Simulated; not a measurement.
# Angle-resolved view of trilayer T-SnS2

How far below the vacuum do the levels of trilayer T-SnS2 lie, and where along the normal do they sit?

Method: DFT, PBEsol, plane-wave PAW, default files, scalar-relativistic, in the first sound run; inputs show where later runs differ.

### 1. Starting point

The cell holds 9 atoms: 6 S and 3 Sn. Cell: a = 3.639 Å, b = 3.639 Å, c = 29.670 Å, α = 90.0°, β = 90.0°, γ = 120.0°. It derives from SnS2. How the cell was made: sheets cut from a layered crystal; 3 sheets. Regions: L1, 1 atom (1 S); L2, 1 atom (1 Sn); L3, 1 atom (1 S); mid, 1 atom (1 Sn); rest, 5 atoms (4 S and 1 Sn). Vacuum lies along c.

Coordinates:

```cif
data_structure
_symmetry_space_group_name_H-M 'P 1'
_symmetry_Int_Tables_number 1
_cell_length_a 3.6390
_cell_length_b 3.6390
_cell_length_c 29.6700
_cell_angle_alpha 90.000
_cell_angle_beta 90.000
_cell_angle_gamma 120.000
_cell_volume 340.26
loop_
_atom_site_label
_atom_site_type_symbol
_atom_site_fract_x
_atom_site_fract_y
_atom_site_fract_z
_atom_site_occupancy
S1 S 0.33333 0.66667 0.74722 1
Sn2 Sn 0.00000 0.00000 0.69778 1
S3 S 0.66667 0.33333 0.64833 1
S4 S 0.33333 0.66667 0.54944 1
Sn5 Sn 0.00000 0.00000 0.50000 1
S6 S 0.66667 0.33333 0.45056 1
S7 S 0.33333 0.66667 0.35167 1
Sn8 Sn 0.00000 0.00000 0.30222 1
S9 S 0.66667 0.33333 0.25278 1
```

### 2. Relaxation

Levels and vacuum steps follow bond lengths, so the atoms are relaxed first. A dispersion term is on, which sets the spacing of the sheets.

Contents of input.yaml:

```yaml
crystal:
  lattice:
    - [3.639, 0.0, 0.0]
    - [-1.8195, 3.151466444, 0.0]
    - [0.0, 0.0, 29.67]
  atoms:
    - { symbol: S, position: [0.333333333, 0.666666667, 0.747219414] }
    - { symbol: Sn, position: [0.0, 0.0, 0.697775531] }
    - { symbol: S, position: [0.666666667, 0.333333333, 0.648331648] }
    - { symbol: S, position: [0.333333333, 0.666666667, 0.549443883] }
    - { symbol: Sn, position: [0.0, 0.0, 0.5] }
    - { symbol: S, position: [0.666666667, 0.333333333, 0.450556117] }
    - { symbol: S, position: [0.333333333, 0.666666667, 0.351668352] }
    - { symbol: Sn, position: [0.0, 0.0, 0.302224469] }
    - { symbol: S, position: [0.666666667, 0.333333333, 0.252780586] }
kpoints:
  mp_grid: { grid: [6, 6, 1] }
scf:
  occupations: { method: fermi_dirac, width: 0.02 }
  n_extra_bands: 9
hamiltonian:
  xc: pbesol
  pseudopotentials: { kind: paw }
  dispersion: d3bj
output:
  forces: true
  write_potential: true
  volumetric_format: []
relax:
  f_tol: 0.03
  max_steps: 45
```

Run with:

```sh
dft run input.yaml --threads 4 --pin off --max-ram 10240MiB --backend cpu --events-out ev --progress --plain --runs-dir out
```

Numbers of over 12 decimals in the logs are rounded to 6 here.

The program printed:

```text
scf.n_extra_bands = 9 over 39 filled bands (N_el = 78.0): the run solves 48 bands
Engine: dft, aarch64-unknown-linux-gnu
Pseudopotentials: kind: paw
Pseudopotential: S, paw, valence charge 6, recommended cutoff 420 eV (normal), S.paw
Pseudopotential: Sn, paw, valence charge 14, recommended cutoff 420 eV (normal), Sn.paw
Functional definition: PBEsol
  exchange = pbesol_x
  correlation = pbesol_c
Crystal: 9 atoms, lattice volume = 340.261 Å³
Basis set: ecut = 420 eV, 6543 PW (Γ), exchange–correlation on 50×50×400 points (8 copies of the dense FFT grid, shifted against one another)
Bands: 48, of which v1, the nominal top of the filled ones, is band 39 counted from 1 (38 counted from 0)
Symmetry: 12 space group operations
Space group: P-3m1 (ITA 164), of the structure as read, at distance tolerance 7.0e-5 Å
k-points: 7 of 36
Non-local potential: S, projectors of the file, l = 0: 2, l = 1: 2, l = 2: 2
Non-local potential: Sn, projectors of the file, l = 0: 2, l = 1: 2, l = 2: 2, l = 3: 2
PAW form: soft (Blöchl's): semilocal exchange-correlation on the pseudo side does not see the compensation charge
PAW frozen core: S, regenerated for the run's functional, and the local potential with it (the file was generated under x = pbe(κ = 0.804, μ = 0.219515), c = pbe(β = 0.066725))
PAW frozen core: Sn, regenerated for the run's functional, and the local potential with it (the file was generated under x = pbe(κ = 0.804, μ = 0.219515), c = pbe(β = 0.066725))
PAW one-centre angular grid: S, 110 points (default); XC on 64 Gauss nodes
PAW one-centre angular grid: Sn, 590 points (default); XC on 64 Gauss nodes
Initial density: superposition of atomic densities (neutral atoms: chi_scale 0, normalization atom), corrected by the library's trained network
Initial wavefunctions: pseudopotential atomic-orbital guess
Functional: x = pbesol(κ = 0.804, μ = 0.123457), c = pbesol(β = 0.046)
SCF iter   1: F=—  HF=-23164.718116 eV  |F-HF|=—  |Δ(HF+E_count)|=         —  Δρ=3.78e-3  dr2=8.08e-2  ethr=1.77e-3  ⟨swp⟩=11.9  Hψ=1848  notcnv=0
preconditioner: auto → Resta (q_TF=auto, 2.134 Å⁻¹)  ε∞=2.3  [insulator: Δε(μ)=1.443 eV  Ē_g=15.515 eV  σ=0.020 eV  W_gap=1.00  n_scr=62 (ndim 8)  ℏωp=17.8 eV  f_vac=0.405  D(μ)=0.00/eV (n_scr^D=0)  ε∞_Penn≈2.3  vacuum switching on, ρ_ref=1.7e-2 e/Å³]
SCF iter   2: F=—  HF=-23164.692066 eV  |F-HF|=—  |Δ(HF+E_count)|=   2.61e-2  Δρ=1.26e-3  dr2=8.60e-3  ethr=1.04e-4  ⟨swp⟩=3.1  Hψ=574  notcnv=0  defer=22
SCF iter   3: F=—  HF=-23164.691579 eV  |F-HF|=—  |Δ(HF+E_count)|=   4.87e-4  Δρ=6.81e-4  dr2=8.33e-3  ethr=1.10e-5  ⟨swp⟩=2.7  Hψ=645  notcnv=0  defer=22
SCF iter   4: F=—  HF=-23164.690978 eV  |F-HF|=—  |Δ(HF+E_count)|=   6.01e-4  Δρ=3.18e-4  dr2=8.19e-4  ethr=1.07e-5  ⟨swp⟩=2.4  Hψ=435  notcnv=0  defer=22
SCF iter   5: F=—  HF=-23164.691080 eV  |F-HF|=—  |Δ(HF+E_count)|=   1.02e-4  Δρ=1.36e-4  dr2=4.85e-5  ethr=1.05e-6  ⟨swp⟩=2.0  Hψ=386  notcnv=0  defer=22
SCF iter   6: F=-23164.691119 eV  HF=-23164.691119 eV  |F-HF|=6.89e-7  |Δ(HF+E_count)|=   3.92e-5  Δρ=1.97e-5  dr2=2.55e-6  ethr=2.88e-8  ⟨swp⟩=12.7  Hψ=3049  notcnv=0
SCF 1 converged in 6 iterations: F = -23164.691119 eV  dr2 = 2.55e-6
  Residual-converged pass: ⟨swp⟩=1.0  Hψ=364  notcnv=0  max |occ|·‖R‖ = 7.1e-9 eV (tolerance 1.0e-8 eV)  dr2=2.55e-6  dr2_onsite=4.06e-8  max |Δocc| = 7.9e-27
  greatest PAW one-centre occupation: 0.994 electrons in one spin orbital (limit 2), on the Sn atom at site 7 (counted from 0), in its partial waves of l = 2
relax step   1: F+E_penalty+E_count = -23164.69111872 eV  Δ(F+E_penalty+E_count) = +0.000e0 eV  max|allowed force component| = 1.240e-1 eV/Å  Δτ_max = 0.0000 Å  (6 SCF iters, dr2 threshold 2.25e-5 eV, accepted)
Initial density: handed on by an earlier stage of this run
Initial wavefunctions: those handed on with the density
iter 1 solved again at ethr=2.24e-4 eV; its pass at ethr=3.10e-3 eV (dr2=1.75e-1 eV) is discarded
SCF iter   1: F=—  HF=-23164.764957 eV  |F-HF|=—  |Δ(HF+E_count)|=         —  Δρ=9.27e-3  dr2=1.77e-1  ethr=2.24e-4  ⟨swp⟩=1.6  Hψ=1619  notcnv=0  defer=10
preconditioner: auto → Resta (q_TF=auto, 2.134 Å⁻¹)  ε∞=2.3  [insulator: Δε(μ)=1.432 eV  Ē_g=15.491 eV  σ=0.020 eV  W_gap=1.00  n_scr=62 (ndim 8)  ℏωp=17.8 eV  f_vac=0.415  D(μ)=0.00/eV (n_scr^D=0)  ε∞_Penn≈2.3  vacuum switching on, ρ_ref=1.7e-2 e/Å³]
SCF iter   2: F=—  HF=-23164.735502 eV  |F-HF|=—  |Δ(HF+E_count)|=   2.95e-2  Δρ=4.37e-3  dr2=8.56e-2  ethr=2.24e-4  ⟨swp⟩=2.7  Hψ=432  notcnv=0  defer=10
SCF iter   3: F=—  HF=-23164.734137 eV  |F-HF|=—  |Δ(HF+E_count)|=   1.37e-3  Δρ=3.14e-3  dr2=1.16e-1  ethr=1.10e-4  ⟨swp⟩=3.4  Hψ=457  notcnv=0  defer=20
SCF iter   4: F=—  HF=-23164.721305 eV  |F-HF|=—  |Δ(HF+E_count)|=   1.28e-2  Δρ=3.19e-4  dr2=2.12e-4  ethr=1.10e-4  ⟨swp⟩=2.9  Hψ=463  notcnv=0  defer=22
SCF iter   5: F=—  HF=-23164.721479 eV  |F-HF|=—  |Δ(HF+E_count)|=   1.74e-4  Δρ=1.22e-4  dr2=3.86e-5  ethr=2.72e-7  ⟨swp⟩=2.9  Hψ=626  notcnv=0  defer=22
SCF iter   6: F=—  HF=-23164.721479 eV  |F-HF|=—  |Δ(HF+E_count)|=   1.95e-7  Δρ=2.98e-5  dr2=5.93e-6  ethr=4.95e-8  ⟨swp⟩=2.0  Hψ=475  notcnv=0  defer=22
SCF iter   7: F=-23164.721478 eV  HF=-23164.721479 eV  |F-HF|=3.98e-7  |Δ(HF+E_count)|=   1.28e-7  Δρ=1.05e-5  dr2=6.31e-7  ethr=1.23e-9  ⟨swp⟩=11.6  Hψ=2812  notcnv=0
SCF 2 converged in 7 iterations: F = -23164.721478 eV  dr2 = 6.31e-7
relax step   2: F+E_penalty+E_count = -23164.72147820 eV  Δ(F+E_penalty+E_count) = -3.036e-2 eV  max|allowed force component| = 1.548e-1 eV/Å  Δτ_max = 0.1945 Å  (7 SCF iters, dr2 threshold 9.61e-7 eV, accepted)
SCF iter   1: F=—  HF=-23164.764769 eV  |F-HF|=—  |Δ(HF+E_count)|=         —  Δρ=8.14e-3  dr2=1.37e-1  ethr=1.80e-3  ⟨swp⟩=7.0  Hψ=1144  notcnv=0  defer=4
preconditioner: auto → Resta (q_TF=auto, 2.134 Å⁻¹)  ε∞=2.3  [insulator: Δε(μ)=1.343 eV  Ē_g=15.526 eV  σ=0.020 eV  W_gap=1.00  n_scr=62 (ndim 8)  ℏωp=17.8 eV  f_vac=0.426  D(μ)=0.00/eV (n_scr^D=0)  ε∞_Penn≈2.3  vacuum switching on, ρ_ref=1.7e-2 e/Å³]
SCF iter   2: F=—  HF=-23164.744973 eV  |F-HF|=—  |Δ(HF+E_count)|=   1.98e-2  Δρ=3.93e-3  dr2=6.57e-2  ethr=1.76e-4  ⟨swp⟩=2.9  Hψ=463  notcnv=0  defer=22
SCF iter   3: F=—  HF=-23164.744457 eV  |F-HF|=—  |Δ(HF+E_count)|=   5.16e-4  Δρ=2.77e-3  dr2=9.72e-2  ethr=8.43e-5  ⟨swp⟩=3.4  Hψ=463  notcnv=0  defer=22
SCF iter   4: F=—  HF=-23164.733871 eV  |F-HF|=—  |Δ(HF+E_count)|=   1.06e-2  Δρ=3.21e-4  dr2=2.30e-4  ethr=8.43e-5  ⟨swp⟩=3.0  Hψ=440  notcnv=0  defer=22
SCF iter   5: F=—  HF=-23164.734039 eV  |F-HF|=—  |Δ(HF+E_count)|=   1.67e-4  Δρ=8.36e-5  dr2=3.25e-5  ethr=2.95e-7  ⟨swp⟩=2.7  Hψ=653  notcnv=0  defer=22
SCF iter   6: F=—  HF=-23164.734032 eV  |F-HF|=—  |Δ(HF+E_count)|=   6.89e-6  Δρ=3.14e-5  dr2=2.43e-6  ethr=4.17e-8  ⟨swp⟩=2.0  Hψ=573  notcnv=0  defer=22
SCF iter   7: F=-23164.734033 eV  HF=-23164.734033 eV  |F-HF|=1.75e-7  |Δ(HF+E_count)|=   1.10e-6  Δρ=9.26e-6  dr2=3.83e-7  ethr=1.92e-9  ⟨swp⟩=12.0  Hψ=2807  notcnv=0
SCF 3 converged in 7 iterations: F = -23164.734033 eV  dr2 = 3.83e-7
relax step   3: F+E_penalty+E_count = -23164.73403293 eV  Δ(F+E_penalty+E_count) = -1.255e-2 eV  max|allowed force component| = 7.318e-2 eV/Å  Δτ_max = 0.1682 Å  (7 SCF iters, dr2 threshold 1.50e-6 eV, accepted)
[...]
relax step   4: F+E_penalty+E_count = -23164.73503374 eV  Δ(F+E_penalty+E_count) = -1.001e-3 eV  max|allowed force component| = 5.180e-3 eV/Å  Δτ_max = 0.0279 Å  (6 SCF iters, dr2 threshold 1.20e-6 eV, accepted)
iter 1 solved again at ethr=9.22e-11 eV; its pass at ethr=3.10e-3 eV (dr2=7.19e-8 eV) is discarded
SCF iter   1: F=—  HF=-23164.735062 eV  |F-HF|=—  |Δ(HF+E_count)|=         —  Δρ=5.41e-6  dr2=7.23e-8  ethr=9.22e-11  ⟨swp⟩=1.0  Hψ=840  notcnv=0  defer=22
preconditioner: auto → Resta (q_TF=auto, 2.134 Å⁻¹)  ε∞=2.3  [insulator: Δε(μ)=1.362 eV  Ē_g=15.527 eV  σ=0.020 eV  W_gap=1.00  n_scr=62 (ndim 8)  ℏωp=17.8 eV  f_vac=0.424  D(μ)=0.00/eV (n_scr^D=0)  ε∞_Penn≈2.3  vacuum switching on, ρ_ref=1.7e-2 e/Å³]
SCF iter   2: F=-23164.735034 eV  HF=-23164.735034 eV  |F-HF|=2.66e-9  |Δ(HF+E_count)|=   2.80e-5  Δρ=2.98e-6  dr2=2.73e-8  ethr=9.22e-11  ⟨swp⟩=9.4  Hψ=2293  notcnv=0
SCF 5 converged in 2 iterations: F = -23164.735034 eV  dr2 = 2.73e-8
relax step   5: F+E_penalty+E_count = -23164.73503374 eV  Δ(F+E_penalty+E_count) = -6.010e-9 eV  max|allowed force component| = 5.102e-3 eV/Å  Δτ_max = 0.0000 Å  (2 SCF iters, accepted)
NSCF: frozen V_eff on 7 k-points
the band table was solved once a step of the walk had ended and its energy, with any forces and stress, was formed, with the checks that follow a solve (1771 applications of the Hamiltonian). They found nothing against the state; the energy, forces and stress were not computed again (output.eigenvalues in the input reference)
SCF converged after 2 iterations
Free energy (F): -23164.735034 eV
Harris-Foulkes:  -23164.735034 eV  (|F-HF|=2.66e-9)
Internal energy: -23164.735034 eV  (E = F + TS)
E sigma→0 (E₀):  -23164.735034 eV
Fermi energy:    1.954050 eV
--- Per-component energies (eV) ---
  E_band       = -770.566390
  E_kinetic    = 1204.222482
  E_local      = -53371.468152  (includes V_loc(G=0)·N_el)
  E_nonlocal   = 87.593669
  E_hartree    = 26620.713035
  E_xc         = -1709.420250
  E_vxc        = -809.911593  (∫ρ·V_xc dr)
  E_paw        = -15718.702819  (= ΣΔE_a)
  E_vpaw       = -1122.405924  (= ΣTr[D̂ρ^β])
  E_aug_tail   = 0.000007  (compensation charges beyond the density's cutoff)
  E_ewald      = 19723.452949
  E_disp       = -2.352171  (pairwise vdW)
  E_core_change = 1.226215  (= ΣΔE_core)
  E_smearing   = -0.000000  (= −TS)
  E_closure    = 0.000000  (closes the sum)
  Σ components = -23164.735034   (vs F -23164.735034, Δ=0.00e0)
--- Forces (eV/Å), atoms counted from 1 ---
  atom   1  S      0.00000000    -0.00000000     0.00510178
  atom   2  Sn     0.00000000     0.00000000    -0.00336242
  atom   3  S      0.00000000     0.00000000    -0.00376187
  atom   4  S      0.00000000    -0.00000000     0.00352475
  atom   5  Sn     0.00000000     0.00000000     0.00000000
  atom   6  S      0.00000000     0.00000000    -0.00352475
  atom   7  S      0.00000000    -0.00000000     0.00376187
  atom   8  Sn    -0.00000000    -0.00000000     0.00336242
  atom   9  S      0.00000000     0.00000000    -0.00510178
  max |Σ_I F_I| component: 1.85e-17 eV/Å
--- Band table (eV; the first three rows and the last of 7) ---
  k-point 0: bands = [... 35 lower, 0.9467, 1.0106, 1.0106, 1.1180, 3.2436, 3.7796, 4.2985, 4.7281, ... 5 higher]
  k-point 1: bands = [... 35 lower, 0.8592, 1.0309, 1.1463, 1.2671, 3.8214, 4.0526, 4.2565, 5.6068, ... 5 higher]
  k-point 2: bands = [... 35 lower, 0.6261, 0.8620, 0.9032, 1.0439, 2.8749, 3.2049, 3.4165, 5.8466, ... 5 higher]
  k-point 6: bands = [... 35 lower, 0.3539, 0.3539, 0.9063, 0.9063, 3.1353, 3.7025, 4.2640, 6.6296, ... 5 higher]
--- Relaxed structure (5 steps of the walk, 5 accepted, 0 SCFs on fresh bases) ---
  F+E_penalty+E_count = -23164.73503374 eV   max|allowed force component| = 5.102e-3 eV/Å
  atoms:
    - { symbol: S, position: [0.333333, 0.666667, 0.736791] }
    - { symbol: Sn, position: [0, 0, 0.687205] }
    - { symbol: S, position: [0.666667, 0.333333, 0.637653] }
    - { symbol: S, position: [0.333333, 0.666667, 0.549491] }
    - { symbol: Sn, position: [0, 0, 0.5] }
    - { symbol: S, position: [0.666667, 0.333333, 0.450509] }
    - { symbol: S, position: [0.333333, 0.666667, 0.362347] }
    - { symbol: Sn, position: [0, 0, 0.312795] }
    - { symbol: S, position: [0.666667, 0.333333, 0.263209] }
```

Run time: 8 s. Hardware: 4 threads of Arm Neoverse V2, shared host; peak memory 0.74 GiB.

Relaxation path:

| step | energy less that of the first step (eV) | largest force component (eV/Å) |
| --- | --- | --- |
| 1 | 0.0000 | 0.1240 |
| 2 | -0.0304 | 0.1548 |
| 3 | -0.0429 | 0.0732 |
| 4 | -0.0439 | 0.0052 |
| 5 | -0.0439 | 0.0051 |

Forces are held to the 12 operations that the run works with; a distortion that breaks them can't arise in this run.

The atoms that moved most (Å):

| atom | dx | dy | dz | length |
| --- | --- | --- | --- | --- |
| S3 | 0.000 | 0.000 | -0.317 | 0.317 |
| S7 | 0.000 | 0.000 | 0.317 | 0.317 |
| Sn8 | 0.000 | 0.000 | 0.314 | 0.314 |
| Sn2 | 0.000 | 0.000 | -0.314 | 0.314 |
| S1 | 0.000 | 0.000 | -0.309 | 0.309 |
| S9 | 0.000 | 0.000 | 0.309 | 0.309 |

A gap read on the k-mesh alone can miss the band edges.

This step gave:

- free energy: -23164.7350 eV
- Fermi energy: 1.954 eV
- symmetry operations: 12
- gap on the k-mesh: 1.362 eV
- ionisation potential, upper face: 6.546 eV
- upper vacuum level less the lowest empty level (Kohn–Sham affinity): 5.183 eV
- ionisation potential, lower face: 6.546 eV

The relaxation ends 4.9 meV an atom lower, with a largest force component of 0.0051 eV/Å.

### 3. Layer-resolved bands, DOS and potential

The main run: bands along the zone's path, each state's share in the top and middle regions, the DOS and the planar potential.

Contents of input.yaml:

```yaml
crystal:
  lattice:
    - [3.6389999998, 0.0, 0.0]
    - [-1.8194999999, 3.1514664442, 0.0]
    - [0.0, 0.0, 29.67]
  atoms:
    - { symbol: S, position: [0.3333333333, 0.6666666667, 0.7367911887] }
    - { symbol: Sn, position: [0.0, 0.0, 0.6872045169] }
    - { symbol: S, position: [0.6666666667, 0.3333333333, 0.6376525056] }
    - { symbol: S, position: [0.3333333333, 0.6666666667, 0.5494907503] }
    - { symbol: Sn, position: [0.0, 0.0, 0.5] }
    - { symbol: S, position: [0.6666666667, 0.3333333333, 0.4505092497] }
    - { symbol: S, position: [0.3333333333, 0.6666666667, 0.3623474944] }
    - { symbol: Sn, position: [0.0, 0.0, 0.3127954831] }
    - { symbol: S, position: [0.6666666667, 0.3333333333, 0.2632088113] }
kpoints:
  mp_grid: { grid: [12, 12, 1] }
scf:
  occupations: { method: fermi_dirac, width: 0.02 }
  n_extra_bands: 12
hamiltonian:
  xc: pbesol
  pseudopotentials: { kind: paw }
output:
  forces: true
  write_potential: true
  volumetric_format: []
  efg: { contact_densities: true }
  dos:
    projected: true
    de: 0.05
    e_range: [-30, 12]
    method: { smearing: { sigma: 0.12, scheme: gaussian } }
  eigenstates:
    kpoints:
      - [0.33333333, 0.33333333, 0.0]
      - [0.31666667, 0.31666667, 0.0]
      - [0.3, 0.3, 0.0]
      - [0.28333333, 0.28333333, 0.0]
      - [0.26666667, 0.26666667, 0.0]
      - [0.25, 0.25, 0.0]
      # [... 40 more points ...]
      - [0.36666667, 0.26666667, 0.0]
      - [0.35, 0.3, 0.0]
    e_range: [-8.0, 6.0]
    unfold:
      supercell_matrix: [[1, 0, 0], [0, 1, 0], [0, 0, 1]]
      layers:
        axis: 3
        edges: [0.128392, 0.337571, 0.425637, 0.574363, 0.662428, 0.871607]
```

The program printed:

```text
[...]
Sn: output.efg is read without spin–orbit coupling, which moves field gradients at and beside such atoms by some per cent and up to a factor of two; PAW files take it under magnetization.noncollinear and magnetization.spin_orbit
[...]
Crystal: 9 atoms, lattice volume = 340.261 Å³
Basis set: ecut = 420 eV, 6543 PW (Γ), exchange–correlation on 50×50×400 points (8 copies of the dense FFT grid, shifted against one another)
Bands: 51, of which v1, the nominal top of the filled ones, is band 39 counted from 1 (38 counted from 0)
Symmetry: 12 space group operations
[...]
k-points: 19 of 144
[...]
SCF iter   1: F=—  HF=-23162.428778 eV  |F-HF|=—  |Δ(HF+E_count)|=         —  Δρ=3.82e-3  dr2=8.13e-2  ethr=1.77e-3  ⟨swp⟩=10.6  Hψ=5311  notcnv=0  defer=13
[...]
SCF iter   9: F=-23162.402651 eV  HF=-23162.402651 eV  |F-HF|=2.46e-8  |Δ(HF+E_count)|=   1.85e-8  Δρ=1.58e-6  dr2=2.78e-8  ethr=1.28e-10  ⟨swp⟩=9.7  Hψ=6393  notcnv=0
SCF 1 converged in 9 iterations: F = -23162.402651 eV  dr2 = 2.78e-8
[...]
NSCF: frozen V_eff on 48 k-points
WARN: The output density's exchange-correlation potential varies sharply where the density is thin. Do not read a vacuum level from v_tot or v_xc, or from such a field of the output density. On a cell that repeats whose density bears no net charge and no dipole along the vacuum's axis use v_es (v_loc + v_h of the components); under efield.dipole_correction with no amplitude use v_es + v_field, which holds any externa [...]
SCF converged after 9 iterations
Free energy (F): -23162.402651 eV
[...]
Internal energy: -23162.402651 eV  (E = F + TS)
E sigma→0 (E₀):  -23162.402651 eV
Fermi energy:    1.981078 eV
[...]
--- Forces (eV/Å), atoms counted from 1 ---
  atom   1  S      0.00000000     0.00000000     0.06938880
  atom   2  Sn     0.00000000    -0.00000000     0.07686604
  atom   3  S      0.00000000    -0.00000000     0.02024570
  atom   4  S      0.00000000     0.00000000     0.00482961
  atom   5  Sn     0.00000000     0.00000000     0.00000000
  atom   6  S      0.00000000    -0.00000000    -0.00482961
  atom   7  S      0.00000000     0.00000000    -0.02024570
  atom   8  Sn    -0.00000000     0.00000000    -0.07686604
  atom   9  S      0.00000000    -0.00000000    -0.06938880
  max |Σ_I F_I| component: 5.55e-17 eV/Å
--- PAW observables at the nuclei: V_zz in 10²¹ V/m², potentials from the cell's mean, atoms counted from 1 ---
  atom   1  S  V_zz =    -4.744266   η = 0.0000   by run symmetry: allowed
            electrostatic potential = -1628.124294 V   contact ρ = 19704.553198 e/Å³
  atom   2  Sn V_zz =    +0.774148   η = 0.0000   by run symmetry: allowed
            electrostatic potential = -8163.614903 V   contact ρ = 1234523.704828 e/Å³
  atom   3  S  V_zz =    -4.263085   η = 0.0000   by run symmetry: allowed
            electrostatic potential = -1628.079139 V   contact ρ = 19705.140031 e/Å³
  atom   4  S  V_zz =    -4.233710   η = 0.0000   by run symmetry: allowed
            electrostatic potential = -1628.067373 V   contact ρ = 19705.151895 e/Å³
  atom   5  Sn V_zz =    +1.007432   η = 0.0000   by run symmetry: allowed
            electrostatic potential = -8163.616544 V   contact ρ = 1234525.283099 e/Å³
  atom   6  S  V_zz =    -4.233710   η = 0.0000   by run symmetry: allowed
            electrostatic potential = -1628.067373 V   contact ρ = 19705.151895 e/Å³
  atom   7  S  V_zz =    -4.263085   η = 0.0000   by run symmetry: allowed
            electrostatic potential = -1628.079139 V   contact ρ = 19705.140031 e/Å³
  atom   8  Sn V_zz =    +0.774148   η = 0.0000   by run symmetry: allowed
            electrostatic potential = -8163.614903 V   contact ρ = 1234523.704828 e/Å³
  atom   9  S  V_zz =    -4.744266   η = 0.0000   by run symmetry: allowed
            electrostatic potential = -1628.124294 V   contact ρ = 19704.553198 e/Å³
--- Band table (eV; the first three rows and the last of 19) ---
  k-point 0: bands = [... 35 lower, 0.9434, 1.0069, 1.0069, 1.1150, 3.2411, 3.7775, 4.2959, 4.7259, ... 8 higher]
  k-point 1: bands = [... 35 lower, 0.8784, 1.0117, 1.0893, 1.2348, 3.6833, 3.9924, 4.2688, 5.1299, ... 8 higher]
  k-point 2: bands = [... 35 lower, 0.8553, 1.0275, 1.1424, 1.2638, 3.8188, 4.0505, 4.2537, 5.6048, ... 8 higher]
  k-point 18: bands = [... 35 lower, 0.3510, 0.3510, 0.9029, 0.9029, 3.1326, 3.7002, 4.2610, 6.6274, ... 8 higher]
```

The job ended after 17 s (4 threads; peak memory 0.96 GiB).

This step gave:

- free energy: -23162.4027 eV
- Fermi energy: 1.981 eV
- gap on the k-mesh: 1.301 eV
- zero of energy: valence-band maximum
- share of occupied states in no projected shell: 0.0057 of the occupied states in the window
- ionisation potential, upper face: 6.487 eV
- upper vacuum level less the lowest empty level (Kohn–Sham affinity): 5.187 eV
- ionisation potential, lower face: 6.487 eV

(Part 1 of 3 ends here.)

[Logs are printed without paths, hosts, clocks, repeated set-up lines and the standing remarks that a program may print on its own settings, such as how far it seeks lower states.]

[Hosts, paths, dates, database ids (printed as entryN), source tags and the programs' standing remarks are cut or masked in the printed files.]

[Maps of the electrostatic potential energy from the program leave out the sawtooth potential of an applied field or a dipole correction, so their vacuum need not be flat; work functions include it.]
